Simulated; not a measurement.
# CeInCu: spectral function in the small cell's zone

Wanted: the spectral function A(k,E) of CeInCu along the parent's path. Spin–orbit coupling is left out of the bands unless a step names it.

Program: an electronic-structure code. Level of theory: DFT, LDA+U, plane-wave PAW, default files, scalar-relativistic, in the first sound run; inputs show where later runs differ. Results are calculated unless marked as measured.

In doubt: a part-filled 4f shell, where there is one, can sit in one of many states, so energies may not be the lowest and differences between runs may mislead; derivatives with an open 4f shell can jump between states, which bears on forces and vibrations.

### 1. Set-up

Symmetry: P6_3/mmc, No. 194, hexagonal system. Conventional cell: a = 4.739 Å, b = 4.739 Å, c = 6.734 Å, α = 90.00°, β = 90.00°, γ = 120.00°. Ce has 6 Cu at 3.21 Å and 6 In at 3.21 Å and 2 Ce at 3.37 Å nearest. In has 3 Cu at 2.74 Å and 6 Ce at 3.21 Å nearest. Cu has 3 In at 2.74 Å and 6 Ce at 3.21 Å nearest. Farther neighbours are not listed.

Structure file:

```cif
data_structure
_symmetry_space_group_name_H-M 'P 1'
_symmetry_Int_Tables_number 1
_cell_length_a 4.7392
_cell_length_b 4.7392
_cell_length_c 6.7345
_cell_angle_alpha 90.000
_cell_angle_beta 90.000
_cell_angle_gamma 120.000
_cell_volume 130.99
loop_
_atom_site_label
_atom_site_type_symbol
_atom_site_fract_x
_atom_site_fract_y
_atom_site_fract_z
_atom_site_occupancy
Ce1 Ce 0.00000 0.00000 0.00000 1
Ce2 Ce 0.00000 0.00000 0.50000 1
In3 In 0.66667 0.33333 0.25000 1
In4 In 0.33333 0.66667 0.75000 1
Cu5 Cu 0.66667 0.33333 0.75000 1
Cu6 Cu 0.33333 0.66667 0.25000 1
```

### 2. Effective bands

The supercell folds the bands of 2 small cells together. Projecting each state on the small cell's wave vectors undoes that and gives the initial-state part of what angle-resolved photoemission maps, without matrix elements.

File input.yaml:

```yaml
crystal:
  lattice:
    - [4.7391638077, 0.0, 0.0]
    - [-2.3695819038, 4.1042362501, 0.0]
    - [0.0, 0.0, 6.7344938448]
  atoms:
    - { symbol: Ce, position: [0.0, 0.0, 0.0], spin: 1.0 }
    - { symbol: Ce, position: [0.0, 0.0, 0.5], spin: 1.0 }
    - { symbol: In, position: [0.6666666667, 0.3333333333, 0.25] }
    - { symbol: In, position: [0.3333333333, 0.6666666667, 0.75] }
    - { symbol: Cu, position: [0.6666666667, 0.3333333333, 0.75], spin: 0.6 }
    - { symbol: Cu, position: [0.3333333333, 0.6666666667, 0.25], spin: 0.6 }
magnetization:
  spin_polarized: true
kpoints:
  mp_grid: { grid: [12, 12, 6] }
  band_path:
    path:
      - [[0.0, 0.0, 0.0], [0.5, 0.0, 0.0], [0.333333, 0.333333, 0.0], [0.0, 0.0, 0.0], [0.0, 0.0, 0.5], [0.5, 0.0, 0.5], [0.333333, 0.333333, 0.5], [0.0, 0.0, 0.5]]
      - [[0.5, 0.0, 0.5], [0.5, 0.0, 0.0]]
      - [[0.333333, 0.333333, 0.5], [0.333333, 0.333333, 0.0]]
    npoints: 5
scf:
  occupations: { method: fermi_dirac, width: 0.05 }
  n_extra_bands: 10
hamiltonian:
  xc: lda
  pseudopotentials: { kind: paw }
  hubbard: [{ species: Ce, l: f, u_eff: 5 }]
output:
  forces: true
  stress: true
  dos:
    projected: true
    de: 0.05
    e_range: [-30, 12]
    nscf_kmesh: { grid: [12, 12, 8] }
  fatbands: true
  eigenstates:
    kpoints:
      - [0.0, 0.0, 0.0]
      - [0.05, 0.0, 0.0]
      - [0.1, 0.0, 0.0]
      - [0.15, 0.0, 0.0]
      - [0.2, 0.0, 0.0]
      - [0.25, 0.0, 0.0]
      # [... 31 more points ...]
      - [0.0, 0.0, -0.16666667]
      - [0.0, 0.0, -0.08333333]
    e_range: [-9.0, 4.0]
    unfold: { supercell_matrix: [[1, 0, 0], [0, 1, 0], [0, 0, 2]] }
```

Started as:

```console
> dft run input.yaml --threads 4 --pin off --max-ram 10240MiB --backend cpu --events-out ev --progress --plain --runs-dir out
```

Numbers of over 12 decimals in the logs are rounded to 6 here.

Log:

```text
Warning: the band count 54 (scf.n_extra_bands) hosts the net moment |M| = 3.2000 μB (N_el = 88) but caps the reachable moment at 2·n_bands − N_el = 20.0000 μB, below the 55 bands that the automatic rule leaves for it — a moment growing past the seed, or the majority channel's smearing tail, pins there with fewer empty majority states than that count leaves; raise or omit scf.n_extra_bands unless the cap is intended
Ce: projections on atomic orbitals take those of the free atom [Kr 4d10] 4f1 5s2 5p6 5d1 6s2, of charge +0.00 (hamiltonian.pseudopotentials.projection_atoms); the dataset's partial waves leave at most 1.4e-5 of an orbital's norm unspanned inside its sphere
In: projections on atomic orbitals take those of the free atom [Kr] 4d10 5s2 5p1, of charge +0.00 (hamiltonian.pseudopotentials.projection_atoms); the dataset's partial waves leave at most 3.8e-6 of an orbital's norm unspanned inside its sphere
Cu: projections on atomic orbitals take those of the free atom [Ne] 3s2 3p6 3d10 4s1, of charge +0.00 (hamiltonian.pseudopotentials.projection_atoms); the dataset's partial waves leave at most 2.0e-6 of an orbital's norm unspanned inside its sphere
scf.n_extra_bands = 10 over 44 filled bands (N_el = 88.0): the run solves 54 bands
Engine: dft, x86_64-unknown-linux-gnu
Pseudopotentials: kind: paw
Pseudopotential: Ce, paw, valence charge 12, recommended cutoff 420 eV (normal), Ce.paw
Pseudopotential: In, paw, valence charge 13, recommended cutoff 420 eV (normal), In.paw
Pseudopotential: Cu, paw, valence charge 19, recommended cutoff 420 eV (normal), Cu.paw
Functional definition: SPW92
  exchange = slater_x
  correlation = pw_c
Crystal: 6 atoms, lattice volume = 130.990 Å³
Basis set: ecut = 420 eV, 2561 PW (Γ)
Bands: 68, of which v1, the nominal top of the filled ones, is band 44 counted from 1 (43 counted from 0)
Symmetry: 24 space group operations
Space group: P63/mmc (ITA 194), of the structure as read, at distance tolerance 5.1e-5 Å
Magnetic group: BNS 194.263 (UNI 1493), of the structure as read, at distance tolerance 5.1e-5 Å
k-points: 76 of 864
Non-local potential: Ce, projectors of the file, l = 0: 3, l = 1: 2, l = 2: 2, l = 3: 3
Non-local potential: In, projectors of the file, l = 0: 2, l = 1: 2, l = 2: 2, l = 3: 2
Non-local potential: Cu, projectors of the file, l = 0: 3, l = 1: 2, l = 2: 3, l = 3: 1
PAW form: soft (Blöchl's): semilocal exchange-correlation on the pseudo side does not see the compensation charge
PAW frozen core: Ce, regenerated for the run's functional, and the local potential with it (the file was generated under x = pbe(κ = 0.804, μ = 0.219515), c = pbe(β = 0.066725))
PAW frozen core: In, regenerated for the run's functional, and the local potential with it (the file was generated under x = pbe(κ = 0.804, μ = 0.219515), c = pbe(β = 0.066725))
PAW frozen core: Cu, regenerated for the run's functional, and the local potential with it (the file was generated under x = pbe(κ = 0.804, μ = 0.219515), c = pbe(β = 0.066725))
PAW one-centre angular grid: Ce, 590 points (default); XC on 64 Gauss nodes
PAW one-centre angular grid: In, 590 points (default); XC on 64 Gauss nodes
PAW one-centre angular grid: Cu, 590 points (default); XC on 64 Gauss nodes
Initial density: superposition of atomic densities (chi_scale 0.1, normalization cell, long waves kept (reshape's long-wave potential 0.00 eV rms))
Starting moments: Σ|m| = 1.2 μB on 2 of 6 sites
Initial wavefunctions: pseudopotential atomic-orbital guess
Functional: x = slater, c = lda
SCF iter   1: F=—  HF=-36831.852848 eV  |F-HF|=—  |Δ(HF+E_count)|=         —  Δρ=2.17e-1 (↑1.92e-1 ↓2.17e-1)  dr2=1.71e2  dr2_m=1.13e0  M=3.298 μB ∫|m|=3.364 μB  β_m=0.30  ethr=3.10e-3  ⟨swp⟩=4.9  Hψ=40912  notcnv=0  defer=52
preconditioner: auto → Kerker (q_TF=auto, 2.553 Å⁻¹)  [metal: Δε(μ)=0.001 eV  Ē_g=10.981 eV  σ=0.050 eV  W_gap=0.00  n_scr=34 (ndim 8)  ℏωp=26.8 eV  f_vac=0.001  D(μ)=18.97/eV (n_scr^D=298)]
spin=Collinear: Kerker preconditioning applied to the charge; magnetization (m = ρ↑ − ρ↓) channel mixes plain (no charge-response kernel on spin).
SCF iter   2: F=—  HF=-36831.326136 eV  |F-HF|=—  |Δ(HF+E_count)|=   5.27e-1  Δρ=1.41e-1 (↑6.42e-2 ↓1.41e-1)  dr2=2.84e1  dr2_m=2.11e0  M=2.102 μB ∫|m|=2.139 μB  β_m=0.25  ethr=3.10e-3  ⟨swp⟩=4.0  Hψ=27847  notcnv=0
SCF iter   3: F=—  HF=-36821.919635 eV  |F-HF|=—  |Δ(HF+E_count)|=    9.41e0  Δρ=7.69e-2 (↑1.99e-2 ↓7.69e-2)  dr2=5.33e0  dr2_m=1.36e0  M=2.148 μB ∫|m|=2.193 μB  β_m=0.52  ethr=3.10e-3  ⟨swp⟩=3.0  Hψ=26157  notcnv=0
SCF iter   4: F=—  HF=-36820.566420 eV  |F-HF|=—  |Δ(HF+E_count)|=    1.35e0  Δρ=2.68e-2 (↑2.68e-2 ↓1.97e-2)  dr2=1.21e0  dr2_m=2.20e-1  M=2.169 μB ∫|m|=2.206 μB  β_m=0.68  ethr=3.10e-3  ⟨swp⟩=2.7  Hψ=24006  notcnv=0
SCF iter   5: F=—  HF=-36820.416127 eV  |F-HF|=—  |Δ(HF+E_count)|=   1.50e-1  Δρ=2.09e-3 (↑1.87e-3 ↓2.09e-3)  dr2=1.64e-2  dr2_m=7.02e-4  M=2.108 μB ∫|m|=2.134 μB  β_m=0.70  ethr=1.38e-3  ⟨swp⟩=2.3  Hψ=19595  notcnv=0
SCF iter   6: F=—  HF=-36820.448310 eV  |F-HF|=—  |Δ(HF+E_count)|=   3.22e-2  Δρ=1.37e-3 (↑1.21e-3 ↓1.37e-3)  dr2=9.21e-3  dr2_m=1.27e-4  M=2.151 μB ∫|m|=2.167 μB  β_m=0.85  ethr=1.86e-5  ⟨swp⟩=2.0  Hψ=20656  notcnv=0
SCF iter   7: F=—  HF=-36820.448775 eV  |F-HF|=—  |Δ(HF+E_count)|=   4.64e-4  Δρ=4.51e-4 (↑3.19e-4 ↓4.51e-4)  dr2=8.72e-4  dr2_m=2.59e-5  M=2.177 μB ∫|m|=2.189 μB  β_m=0.80  ethr=1.05e-5  ⟨swp⟩=1.7  Hψ=12652  notcnv=0
SCF iter   8: F=—  HF=-36820.449677 eV  |F-HF|=—  |Δ(HF+E_count)|=   9.02e-4  Δρ=2.39e-4 (↑1.77e-4 ↓2.39e-4)  dr2=2.02e-4  dr2_m=5.58e-6  M=2.188 μB ∫|m|=2.199 μB  β_m=0.90  ethr=9.91e-7  ⟨swp⟩=2.1  Hψ=17527  notcnv=0
Bands: 54, of which v1, the nominal top of the filled ones, is band 44 counted from 1 (43 counted from 0)
Initial density: handed on by an earlier stage of this run
Starting moments: Σ|m| = 1.2 μB on 2 of 6 sites; this step starts from the density that it was given
SCF iter   1: F=—  HF=-36815.812315 eV  |F-HF|=—  |Δ(HF+E_count)|=         —  Δρ=3.33e-2 (↑3.33e-2 ↓2.88e-2)  dr2=5.07e-1  dr2_m=1.05e0  M=-3.656 μB ∫|m|=6.449 μB  ethr=1.14e-6  ⟨swp⟩=9.3  Hψ=53726  notcnv=0  defer=15
iteration 1: the SCF starts in the orbital order of the open f shells that the search before it chose, by its bands or by converging an SCF in each of two, with that order's moments; the next order that was found lies 28 meV higher
preconditioner: auto → Kerker (q_TF=auto, 2.553 Å⁻¹)  [metal: Δε(μ)=0.015 eV  Ē_g=10.706 eV  σ=0.050 eV  W_gap=0.07  n_scr=34 (ndim 8)  ℏωp=26.8 eV  f_vac=0.002  D(μ)=0.98/eV (n_scr^D=2)]
spin=Collinear: Kerker preconditioning applied to the charge; magnetization (m = ρ↑ − ρ↓) channel mixes plain (no charge-response kernel on spin).
SCF iter   2: F=—  HF=-36821.214340 eV  |F-HF|=—  |Δ(HF+E_count)|=    5.40e0  Δρ=4.53e-2 (↑4.53e-2 ↓2.48e-2)  dr2=6.39e0  dr2_m=7.30e-1  M=0.748 μB ∫|m|=2.523 μB  β_m=0.30  ethr=1.14e-6  ⟨swp⟩=15.8  Hψ=57728  notcnv=2  defer=11
SCF iter   3: F=—  HF=-36820.648136 eV  |F-HF|=—  |Δ(HF+E_count)|=   5.66e-1  Δρ=2.36e-2 (↑1.70e-2 ↓2.36e-2)  dr2=1.70e0  dr2_m=3.67e-1  M=1.050 μB ∫|m|=2.528 μB  β_m=0.37  ethr=1.14e-6  ⟨swp⟩=6.0  Hψ=33627  notcnv=0  defer=470
SCF iter   4: F=—  HF=-36820.576886 eV  |F-HF|=—  |Δ(HF+E_count)|=   7.13e-2  Δρ=1.58e-2 (↑1.58e-2 ↓1.17e-2)  dr2=1.02e0  dr2_m=1.28e-1  M=1.325 μB ∫|m|=2.367 μB  β_m=0.41  ethr=1.14e-6  ⟨swp⟩=5.9  Hψ=30039  notcnv=0  defer=472
SCF iter   5: F=—  HF=-36820.521506 eV  |F-HF|=—  |Δ(HF+E_count)|=   5.54e-2  Δρ=5.87e-3 (↑4.76e-3 ↓5.87e-3)  dr2=6.66e-2  dr2_m=1.04e-2  M=1.885 μB ∫|m|=2.119 μB  β_m=0.47  ethr=1.14e-6  ⟨swp⟩=7.3  Hψ=30332  notcnv=0  defer=507
SCF iter   6: F=—  HF=-36820.532261 eV  |F-HF|=—  |Δ(HF+E_count)|=   1.08e-2  Δρ=2.40e-3 (↑2.40e-3 ↓2.08e-3)  dr2=1.07e-2  dr2_m=2.65e-3  M=2.077 μB ∫|m|=2.145 μB  β_m=0.72  ethr=1.14e-6  ⟨swp⟩=4.7  Hψ=22684  notcnv=0  defer=476
SCF iter   7: F=—  HF=-36820.538251 eV  |F-HF|=—  |Δ(HF+E_count)|=   5.99e-3  Δρ=4.14e-4 (↑4.13e-4 ↓4.14e-4)  dr2=3.55e-4  dr2_m=1.33e-4  M=2.232 μB ∫|m|=2.269 μB  β_m=0.84  ethr=1.14e-6  ⟨swp⟩=3.5  Hψ=17955  notcnv=0  defer=475
SCF iter   8: F=—  HF=-36820.538860 eV  |F-HF|=—  |Δ(HF+E_count)|=   6.10e-4  Δρ=4.28e-4 (↑4.28e-4 ↓4.17e-4)  dr2=5.24e-4  dr2_m=2.77e-5  M=2.246 μB ∫|m|=2.284 μB  β_m=0.92  ethr=4.03e-7  ⟨swp⟩=3.0  Hψ=17576  notcnv=0  defer=470
SCF iter   9: F=—  HF=-36820.539099 eV  |F-HF|=—  |Δ(HF+E_count)|=   2.39e-4  Δρ=1.16e-4 (↑1.16e-4 ↓8.83e-5)  dr2=2.13e-5  dr2_m=6.33e-6  M=2.257 μB ∫|m|=2.293 μB  β_m=0.96  ethr=4.03e-7  ⟨swp⟩=2.4  Hψ=13534  notcnv=0  defer=470
SCF iter  10: F=—  HF=-36820.539247 eV  |F-HF|=—  |Δ(HF+E_count)|=   1.48e-4  Δρ=1.88e-4 (↑1.88e-4 ↓1.58e-4)  dr2=1.09e-4  dr2_m=3.64e-6  M=2.262 μB ∫|m|=2.299 μB  β_m=0.98  ethr=2.42e-8  ⟨swp⟩=3.3  Hψ=20274  notcnv=0  defer=470
SCF iter  11: F=—  HF=-36820.539357 eV  |F-HF|=—  |Δ(HF+E_count)|=   1.09e-4  Δρ=6.67e-5 (↑6.40e-5 ↓6.67e-5)  dr2=1.52e-5  dr2_m=1.24e-6  M=2.261 μB ∫|m|=2.297 μB  β_m=0.86  ethr=2.42e-8  ⟨swp⟩=3.3  Hψ=15223  notcnv=0  defer=470
SCF iter  12: F=—  HF=-36820.539371 eV  |F-HF|=—  |Δ(HF+E_count)|=   1.48e-5  Δρ=5.11e-5 (↑3.35e-5 ↓5.11e-5)  dr2=6.84e-6  dr2_m=2.39e-7  M=2.261 μB ∫|m|=2.298 μB  β_m=0.90  ethr=1.73e-8  ⟨swp⟩=2.7  Hψ=14422  notcnv=0  defer=470
SCF iter  13: F=—  HF=-36820.539372 eV  |F-HF|=—  |Δ(HF+E_count)|=   9.71e-7  Δρ=1.38e-5 (↑9.31e-6 ↓1.38e-5)  dr2=5.13e-7  dr2_m=1.88e-8  M=2.261 μB ∫|m|=2.298 μB  β_m=0.92  ethr=7.77e-9  ⟨swp⟩=2.5  Hψ=13955  notcnv=0  defer=470
SCF iter  14: F=-36820.539373 eV  HF=-36820.539373 eV  |F-HF|=1.03e-8  |Δ(HF+E_count)|=   1.51e-7  Δρ=1.29e-6 (↑1.29e-6 ↓1.19e-6)  dr2=8.25e-9  dr2_m=6.65e-10  M=2.261 μB ∫|m|=2.298 μB  ethr=1.14e-10  ⟨swp⟩=16.6  Hψ=56327  notcnv=0
SCF 1 converged in 14 iterations: F = -36820.539373 eV  dr2 = 8.25e-9
  greatest PAW one-centre occupation: 1.000 electrons in one spin orbital (limit 2), on the Cu atom at site 5 (counted from 0), in its partial waves of l = 0
NSCF: frozen V_eff on 48 k-points
NSCF: frozen V_eff on 95 k-points
[...]
SCF converged after 22 iterations (8 of them in the search for the orbital order of the open f shells)
Magnetization: 2.2610 μB (45.1305 up, 42.8695 down)
Absolute magnetization: 2.2731 μB (∫|ρ↑−ρ↓|, with the PAW one-centre terms)
Spin contamination: 0.0467 ħ² per cell (⟨S²⟩ above its minimum at these occupations)
Per-site moments (μB) at R_I (Å): [(1.030785, 1.325220), (1.030785, 1.325220), (0.00514168, 1.128665), (0.00514168, 1.128665), (0.00593789, 1.128665), (0.00593789, 1.128665)]
Free energy (F): -36820.539373 eV
Harris-Foulkes:  -36820.539373 eV  (|F-HF|=1.03e-8)
Internal energy: -36820.502776 eV  (E = F + TS)
E sigma→0 (E₀):  -36820.521075 eV
Entropy (-TS):   -0.036596 eV (-6.099 meV/atom)
Fermi energy:    13.395195 eV
--- Per-component energies (eV) ---
  E_band       = -839.960131
  E_kinetic    = 1831.446450
  E_local      = -13240.961893  (includes V_loc(G=0)·N_el)
  E_nonlocal   = 1457.308194
  E_hartree    = 5745.707816
  E_xc         = -1049.226317
  E_vxc        = -928.747234  (∫ρ·V_xc dr)
  E_hubbard    = 0.500511  (on-site DFT+U / exact-exchange correction)
  E_vhub       = -4.328317  (the Hubbard potential's part of the band-sum identity)
  E_paw        = -21821.931115  (= ΣΔE_a)
  E_vpaw       = -1446.096100  (= ΣTr[D̂ρ^β])
  E_aug_tail   = 0.000431  (compensation charges beyond the density's cutoff)
  E_ewald      = -9745.685947
  E_core_change = 2.339093  (= ΣΔE_core)
  E_smearing   = -0.036596  (= −TS)
  E_closure    = -0.000000  (closes the sum)
  Σ components = -36820.539373   (vs F -36820.539373, Δ=0.00e0)
--- Forces (eV/Å), atoms counted from 1 ---
  atom   1  Ce     0.00000000     0.00000000    -0.00000000
  atom   2  Ce    -0.00000000     0.00000000     0.00000000
  atom   3  In     0.00000000     0.00000000     0.00000000
  atom   4  In     0.00000000    -0.00000000     0.00000000
  atom   5  Cu    -0.00000000    -0.00000000     0.00000000
  atom   6  Cu    -0.00000000     0.00000000     0.00000000
  max |Σ_I F_I| component: 3.70e-17 eV/Å
--- Stress (GPa, compression-positive) ---
       -1.415132       0.000000       0.000000
       -0.000000      -1.415132       0.000000
        0.000000       0.000000       0.338969
  P = ⅓ Tr σ = -0.8304 GPa (-8.304 kbar)
--- Band table (eV; the first three rows and the last of 152) ---
  k-point 0 ↑: bands = [... 40 lower, 11.2540, 12.0294, 12.0294, 12.9368, 13.6451, 13.6451, 14.4140, 14.9165, ... 6 higher]
  k-point 1 ↑: bands = [... 40 lower, 11.5965, 12.1504, 12.1504, 13.1683, 13.7620, 13.7620, 14.3539, 14.3539, ... 6 higher]
  k-point 2 ↑: bands = [... 40 lower, 12.4822, 12.4822, 12.5550, 13.6187, 13.6187, 13.6325, 14.1135, 14.1135, ... 6 higher]
  k-point 75 ↓: bands = [... 40 lower, 12.3193, 12.3193, 13.7101, 13.7101, 14.1576, 14.1576, 15.5968, 15.5968, ... 6 higher]
Occupation matrices written to <dir>
```

Wall time 88 s (4 threads of Intel Xeon 6975P-C (Granite Rapids), shared host); peak memory 1.6 GiB; 5.5 min of CPU time.

The column dr2 measures how far the density is from self-consistency, as an energy; F and HF (Harris–Foulkes) agree once it is small.

This step gave:

```yaml
free_energy: -36820.5394 eV
energy_at_zero_smearing: -36820.5211 eV
smearing_term_ts: 0.03660 eV
fermi_energy: 13.40 eV
magnetization: 2.261 μB
absolute_magnetization: 2.273 μB
site_moments: 1.031, 1.031, 0.005142, 0.005142, 0.005938, 0.005938 μB
symmetry_operations: 24
pressure: -0.8304 GPa
zero_of_energy: Fermi level
share_of_occupied_states_in_no_projected_shell: 0.0029 of the occupied states in the window
dos_at_the_fermi_level: 4.299 states/eV/cell
```

A(k,E), total, spin up over k along the path and E. Zero: Fermi level.

Ten even steps from '0' (0.0 eV⁻¹) to '9' (8.3 eV⁻¹), each cell a mean:
```
001232333342100031013334200000
010001000000010003200441000000
100000000000001111404110000000
000000000000000000061001000001
000001211120000012222310100010
112231000001211201300021022220
002101100000100022010003101323
320000100001123310000000332100
122111121122221100001112322111
222221224432232222222233222333
765689989877657765657766789988
334311100013333335544544321110
000010001110000000000000000012
000001100000000000000000000000
000000000000000000000000000000
000001111000000000001111000000
000011111210000000010000100001
000010000011000000100000000000
000100000000000000000000000000
011000000000110011000000000000
210000000000001100000000000000
000000000000000000000000000000
```
Columns: k along the path (Å⁻¹) from 0 to 4.23; rows upwards: E (eV) from -8.70 to 2.33.

A(k,E), total, spin dn over k along the path and E. Zero: Fermi level.

Ten even steps from '0' (0.0 eV⁻¹) to '9' (8.3 eV⁻¹), each cell a mean:
```
000124434320000002002432000000
010000000000010002311320000000
100000000000001112312010000000
000000012210000111063101000002
110012100012111110311220100010
111331000000111002200011011222
012000100001110022010002101322
420000000011013310010000341000
010000010110110000000001112000
111111123321211100001122111222
766789998877657766667876789988
233310010013332234443333310120
000000001110000000000000000002
000001100000000000000000001100
000000000000000000000000000000
000001111100000000001011000001
000011111110000000010000000010
000010000001000000100000000000
000100000001100001000000000000
011000000000010010000000000000
100000000000001100000000000000
000000000000000000000000000000
```
Columns: k along the path (Å⁻¹) from 0 to 4.23; rows upwards: E (eV) from -8.70 to 2.33.

The electronic bands at the labelled points (eV, zero at the Fermi level; # counts the bands kept):

| point | up #18 | up #19 | up #20 | up #21 | down #16 | down #17 | down #18 | down #19 |
| --- | --- | --- | --- | --- | --- | --- | --- | --- |
| Γ | -0.46 | 0.25 | 0.25 | 1.02 | -0.16 | 0.36 | 0.36 | 0.89 |
| 0.40 of the way | -0.75 | -0.72 | -0.48 | 0.67 | -0.67 | -0.66 | -0.19 | 0.68 |
| M | -1.11 | -0.67 | -0.27 | -0.03 | -1.03 | -0.43 | -0.23 | 0.05 |
| 0.60 of the way | -0.92 | -0.55 | 0.05 | 0.28 | -0.84 | -0.49 | 0.05 | 0.53 |
| K | -0.74 | -0.74 | 0.34 | 0.67 | -0.66 | -0.66 | 0.62 | 0.65 |
| 0.60 of the way | -1.13 | -0.41 | -0.35 | 0.44 | -1.02 | -0.30 | -0.14 | 0.45 |
| Γ | -0.46 | 0.25 | 0.25 | 1.02 | -0.16 | 0.36 | 0.36 | 0.89 |
| 0.40 of the way | -0.14 | 0.42 | 0.42 | 0.81 | 0.13 | 0.54 | 0.54 | 0.93 |
| A | -0.41 | 0.09 | 0.09 | 1.29 | -0.33 | 0.15 | 0.15 | 1.43 |
| 0.60 of the way | -0.84 | 0.33 | 0.33 | 0.99 | -0.75 | 0.42 | 0.42 | 1.16 |
| L | -1.07 | 0.62 | 0.62 | 0.95 | -0.98 | 0.77 | 0.77 | 1.05 |
| 0.40 of the way | -1.13 | 0.47 | 0.47 | 0.86 | -1.04 | 0.61 | 0.61 | 0.96 |
| H | -1.16 | 0.18 | 0.18 | 0.68 | -1.08 | 0.31 | 0.31 | 0.76 |
| 0.40 of the way | -1.12 | 0.61 | 0.61 | 0.81 | -1.04 | 0.75 | 0.75 | 0.93 |
| A | -0.41 | 0.09 | 0.09 | 1.29 | -0.33 | 0.15 | 0.15 | 1.43 |
| jump to L | -1.07 | 0.62 | 0.62 | 0.95 | -0.98 | 0.77 | 0.77 | 1.05 |
| 0.40 of the way | -0.48 | -0.01 | 0.20 | 0.37 | -0.39 | 0.17 | 0.25 | 0.46 |
| M | -1.11 | -0.67 | -0.27 | -0.03 | -1.03 | -0.43 | -0.23 | 0.05 |
| jump to H | -1.16 | 0.18 | 0.18 | 0.68 | -1.08 | 0.31 | 0.31 | 0.76 |
| 0.40 of the way | -0.28 | -0.28 | -0.20 | 1.03 | -0.18 | -0.18 | -0.16 | 1.23 |
| K | -0.74 | -0.74 | 0.34 | 0.67 | -0.66 | -0.66 | 0.62 | 0.65 |

Of the projections kept (Ce s, Ce d, Ce f, In s, In p, Cu s, Cu d, not projected), the largest for each band there; the rest of the weight can lie on other orbitals:

| point | up #18 | up #19 | up #20 | up #21 | down #16 | down #17 | down #18 | down #19 |
| --- | --- | --- | --- | --- | --- | --- | --- | --- |
| Γ | Ce d 0.87 | Ce d 0.82 | Ce d 0.82 | Cu s 0.44 | Ce d 0.88 | Ce d 0.81 | Ce d 0.81 | Cu s 0.53 |
| M | Ce d 0.53 | Ce d 0.71 | In p 0.84 | In p 0.83 | Ce d 0.53 | Ce d 0.70 | In p 0.85 | In p 0.84 |
| K | In p 0.51 | In p 0.51 | Ce d 0.80 | In p 0.88 | In p 0.52 | In p 0.52 | Ce d 0.82 | In p 0.89 |
| Γ | Ce d 0.87 | Ce d 0.82 | Ce d 0.82 | Cu s 0.44 | Ce d 0.88 | Ce d 0.81 | Ce d 0.81 | Cu s 0.53 |
| A | Ce d 0.53 | Ce d 0.46 | Ce d 0.46 | Ce d 0.76 | Ce d 0.53 | Ce d 0.36 | Ce d 0.36 | Ce d 0.78 |
| L | Ce d 0.47 | Ce d 0.38 | Ce d 0.38 | Ce d 0.54 | Ce d 0.47 | In p 0.43 | In p 0.43 | Ce d 0.57 |

(Part 1 of 3 ends here.)

[Logs are printed without paths, hosts, clocks, repeated set-up lines and the standing remarks that a program may print on its own settings, such as how far it seeks lower states.]

[Hosts, paths, dates, database ids (printed as entryN), source tags and the programs' standing remarks are cut or masked in the printed files.]

[Maps of the electrostatic potential energy from the program leave out the sawtooth potential of an applied field or a dipole correction, so their vacuum need not be flat; work functions include it.]
